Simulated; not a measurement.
# SrZrS3 (Pnma): the dielectric response by several routes, part 2 of 2

How strongly does SrZrS3 (Pnma) screen? Routes: perturbation theory, a sum over states and the RPA step of G0W0.

Linear response on LDA, plane waves, PAW. Known limits of the many-body steps: not at the basis limit; no spin-orbit coupling; coarse k mesh.

So far. Step 2 (Response to a homogeneous field): One over ε∞ averages 0.10, well under the quarter of exact exchange in PBE0, which by this rule of thumb may open the gap too far. Step 3 (Independent-particle spectrum): The sum gives ε∞ = 10.95, 10.83 and 10.42 without local fields.

## Step 3: Independent-particle spectrum (continued)

Level of this step: independent-particle optics on LDA, plane waves, PAW.

Independent particles, no local fields, Gaussian width 0.2 eV. Table of loss function by photon energy; read off at these points:

| photon energy (eV) | xx | yy | zz |
| --- | --- | --- | --- |
| 0.50 | 0 | 0 | 0 |
| 1.00 | 6.7e-4 | 9.6e-4 | 0.00123 |
| 1.50 | 0.0202 | 0.0201 | 0.0224 |
| 2.00 | 0.0383 | 0.0350 | 0.0387 |
| 2.50 | 0.0457 | 0.0419 | 0.0431 |
| 3.00 | 0.0713 | 0.0578 | 0.0660 |
| 3.50 | 0.107 | 0.108 | 0.117 |
| 4.00 | 0.261 | 0.268 | 0.240 |
| 4.50 | 0.103 | 0.107 | 0.0860 |
| 5.00 | 0.138 | 0.134 | 0.115 |
| 5.50 | 0.143 | 0.128 | 0.124 |
| 6.00 | 0.140 | 0.128 | 0.142 |
| 6.50 | 0.143 | 0.132 | 0.134 |
| 7.00 | 0.153 | 0.152 | 0.160 |
| 7.50 | 0.158 | 0.165 | 0.185 |
| 8.00 | 0.197 | 0.196 | 0.194 |
| 8.50 | 0.234 | 0.233 | 0.204 |
| 9.00 | 0.269 | 0.288 | 0.259 |
| 9.50 | 0.310 | 0.345 | 0.314 |
| 10.00 | 0.342 | 0.373 | 0.359 |
| 10.50 | 0.362 | 0.397 | 0.404 |
| 11.00 | 0.440 | 0.427 | 0.453 |
| 11.50 | 0.462 | 0.443 | 0.507 |
| 12.00 | 0.446 | 0.482 | 0.503 |
| 12.50 | 0.516 | 0.522 | 0.535 |
| 13.00 | 0.513 | 0.549 | 0.502 |
| 13.50 | 0.529 | 0.520 | 0.488 |
| 14.00 | 0.542 | 0.552 | 0.526 |
| 14.50 | 0.715 | 0.748 | 0.741 |
| 15.00 | 0.891 | 0.939 | 0.907 |
| 15.50 | 1.06 | 1.12 | 1.14 |
| 16.00 | 1.46 | 1.54 | 1.51 |
| 16.50 | 1.97 | 1.97 | 1.84 |
| 16.90 | 2.16 | 2.28 | 2.14 |
| 17.00 | 2.17 | 2.28 | 2.23 |
| 17.20 | 2.24 | 2.19 | 2.32 |
| 17.40 | 2.34 | 2.07 | 2.23 |
| 17.50 | 2.31 | 1.98 | 2.16 |
| 18.00 | 1.70 | 1.61 | 1.58 |
| 18.50 | 1.50 | 1.35 | 1.34 |
| 19.00 | 1.06 | 0.813 | 0.865 |
| 19.50 | 0.311 | 0.247 | 0.250 |
| 20.00 | 0.302 | 0.294 | 0.290 |
| 20.50 | 0.362 | 0.319 | 0.336 |
| 21.00 | 0.480 | 0.390 | 0.486 |
| 21.50 | 0.597 | 0.553 | 0.580 |
| 22.00 | 0.676 | 0.670 | 0.754 |
| 22.50 | 0.607 | 0.648 | 0.884 |
| 23.00 | 0.859 | 1.01 | 0.973 |
| 23.50 | 1.68 | 1.90 | 1.68 |
| 23.80 | 2.61 | 3.13 | 2.52 |
| 24.00 | 2.82 | 2.98 | 2.87 |
| 24.10 | 2.82 | 2.85 | 2.82 |
| 24.50 | 1.75 | 1.95 | 1.77 |
| 25.00 | 1.11 | 1.12 | 1.10 |

## Step 4: RPA screening from the G0W0 run

Now the one-shot GW correction: screening in the RPA, then the self-energy of the levels asked for.

This step: G0W0 on LDA, plane waves, PAW.

input.yaml reads:

```yaml
crystal:
  lattice:
    - [7.103, 0.0, 0.0]
    - [0.0, 9.758, 0.0]
    - [0.0, 0.0, 6.731]
  atoms:
    - { symbol: Sr, position: [0.0807734356, 0.25, 0.4749539902] }
    - { symbol: Sr, position: [0.4192265644, 0.75, 0.9749539902] }
    - { symbol: Sr, position: [0.5807734356, 0.25, 0.0250460098] }
    - { symbol: Sr, position: [0.9192265644, 0.75, 0.5250460098] }
    - { symbol: Zr, position: [0.0, 0.0, 0.0] }
    - { symbol: Zr, position: [0.5, 0.0, 0.5] }
    - { symbol: Zr, position: [0.5, 0.5, 0.5] }
    - { symbol: Zr, position: [0.0, 0.5, 0.0] }
    - { symbol: S, position: [0.5196191021, 0.75, 0.4027317495] }
    - { symbol: S, position: [0.9803808979, 0.25, 0.9027317495] }
    - { symbol: S, position: [0.0196191021, 0.75, 0.0972682505] }
    - { symbol: S, position: [0.4803808979, 0.25, 0.5972682505] }
    - { symbol: S, position: [0.3026785103, 0.0502321861, 0.1933251805] }
    - { symbol: S, position: [0.1973214897, 0.9497678139, 0.6933251805] }
    - { symbol: S, position: [0.8026785103, 0.4497678139, 0.3066748195] }
    - { symbol: S, position: [0.6973214897, 0.5502321861, 0.8066748195] }
    - { symbol: S, position: [0.3026785103, 0.4497678139, 0.1933251805] }
    - { symbol: S, position: [0.1973214897, 0.5502321861, 0.6933251805] }
    - { symbol: S, position: [0.8026785103, 0.0502321861, 0.3066748195] }
    - { symbol: S, position: [0.6973214897, 0.9497678139, 0.8066748195] }
kpoints:
  mp_grid: { grid: [2, 2, 2] }
hamiltonian:
  xc: lda
scf:
  occupations: { method: fixed }
gw:
  n_empty_bands: 1392
  ecut_chi: 120.0
  qp_bands: [v2, c2]
  qp_kpoints: band_edges
  screening: { model: contour_deformation }
```

Started as:

```sh
> dft run input.yaml --threads 32 --pin off --max-ram 129024MiB --backend cuda --events-out ev --progress --plain --runs-dir out --devices 1 --max-vram 157GiB  # rebuilt from the run's record
```

Numbers of over 12 decimals in the logs are rounded to 6 here.

What it wrote:

```text
GPUs: using 1 of 1 available (devices: 1).
[...]
GPU FFT provider: cuFFT
GPU libraries: cuBLAS 13.8.1, cuFFT 12.4.0, cuSOLVER 12.3.2
[...]
Crystal: 20 atoms, lattice volume = 466.533 Å³
Basis set: ecut = 420 eV, 9129 PW (Γ)
Bands: 100, of which v1, the nominal top of the filled ones, is band 80 counted from 1 (79 counted from 0)
Symmetry: 8 space group operations
[...]
k-points: 8
[...]
1    82      9.0792    -9.4830    -5.0029   -15.0816  0.7252     9.6895     9.6749  root
[...]
7    79      6.4745   -17.4479     2.1906   -14.9030  0.7106     6.1155     6.1202  root
     7    80      6.4745   -17.4479     2.1906   -14.9030  0.7106     6.1155     6.1202  root
     7    81      8.9922   -10.5297    -4.6900   -15.7773  0.7205     9.5604     9.5498  root
     7    82      8.9922   -10.5297    -4.6900   -15.7773  0.7205     9.5604     9.5498  root
[key lines of the parts left out:]
SCF converged after 7 iterations
Free energy (F): -40558.738258 eV
Fermi energy:    6.990864 eV
```

The job ended after 25 s (1 × NVIDIA GB200 with 32 threads of Arm Neoverse V2, shared host; peak memory 5.9 GiB).

Numbers from this step:

```yaml
bands_summed: 1472
rpa_eps_infinity_on_this_mesh_eigenvalues: 12.21, 12.86, 15.08
plane_waves_in_the_screening_matrix: 1401
g0w0_gap_on_the_mesh: 2.021 eV
k_of_the_valence_top: 0, 0, 0
k_of_the_conduction_bottom: 0, 0, 0
starting_gap_on_the_mesh: 1.050 eV
least_direct_g0w0_gap_on_the_computed_points: 2.021 eV
```

The gap on the mesh goes from 1.05 eV to 2.02 eV, a correction of +0.97 eV. Between the two edge states, bare exchange in place of the xc potential would open the gap by 7.51 eV, and correlation takes back 6.54 eV.

Mean over the mesh in bins of 0.25 1/Å. Static inverse dielectric function, diagonal against length of q+G:

| length of q+G (Å⁻¹) | static inverse dielectric function, diagonal |
| --- | --- |
| 0.32 | 0.145 |
| 0.52 | 0.188 |
| 0.72 | 0.246 |
| 1.01 | 0.329 |
| 1.27 | 0.406 |
| 1.50 | 0.472 |
| 1.74 | 0.540 |
| 1.99 | 0.605 |
| 2.26 | 0.666 |
| 2.50 | 0.714 |
| 2.75 | 0.755 |
| 3.00 | 0.789 |
| 3.26 | 0.821 |
| 3.51 | 0.847 |
| 3.75 | 0.870 |
| 4.00 | 0.891 |
| 4.25 | 0.910 |
| 4.51 | 0.927 |
| 4.76 | 0.941 |
| 5.00 | 0.952 |
| 5.25 | 0.962 |
| 5.50 | 0.969 |

## Step 5: The values together

Times are wall times on 1 × NVIDIA GB200 with 32 threads of Arm Neoverse V2, shared host, good to a factor of about two.

| method | mesh | ε∞, low | middle | high | mean | time |
| --- | --- | --- | --- | --- | --- | --- |
| perturbation theory (local fields and xc kernel) | 4×2×4 (response on 384 points) | 9.44 | 9.96 | 10.11 | 9.84 | 11 s |
| sum over states (no local fields) | 4×2×4 | 10.42 | 10.83 | 10.95 | 10.74 | 13 s |
| RPA with local fields, on the GW mesh | 2×2×2 | 12.21 | 12.86 | 15.08 | 13.38 | 25 s |

## Step 6: Results

- perturbation theory (local fields and xc kernel): 9.44, 9.96, 10.11
- sum over states (no local fields): 10.42, 10.83, 10.95
- RPA with local fields, on the GW mesh: 12.21, 12.86, 15.08

Mean Born effective charge: Sr1 2.46, Zr5 7.48, S9 -3.33, S13 -3.31 e. Distinct peaks of the ε₂ (xx) stand at 2.8 and 7.3 eV; the one at 2.8 eV is strongest. The most distinct maxima of the loss function (xx) lie at 17.4 and 24.1 eV, the highest at 24.1 eV. The sum without local fields gives 10.74 in the mean against 9.84 by perturbation theory; local fields lower ε∞ and the xc kernel gives part of it back, though the sum also carries the error of its own mesh. The RPA values on the 2×2×2 mesh average 1.36 times those of perturbation theory (means 13.38 and 9.84, which can hide unlike anisotropies). Without the xc kernel RPA should lie a little lower; it lies higher here. Perturbation theory sums its response on a denser mesh of its own, so the coarser sum of the GW run is the likely cause. LDA usually puts the gap too low, which tends to raise ε∞. Ions are clamped, so the lattice part of the static constant is not in these numbers.

[Paths, hosts, dates, memory and timing lines, banners, echoed tables and standing remarks are left out of the program output.]

[Logs are printed without paths, hosts, clocks, repeated set-up lines and the standing remarks that a program may print on its own settings, such as how far it seeks lower states.]

[Runs of the session that timed out or met a known fault of the program may be left out.]

[Cells called generated may have been cut or substituted from an entry of the Crystallography Open Database or the Materials Project.]

[Hosts, paths, dates, database ids (printed as entryN), source tags and the programs' standing remarks are cut or masked in the printed files.]
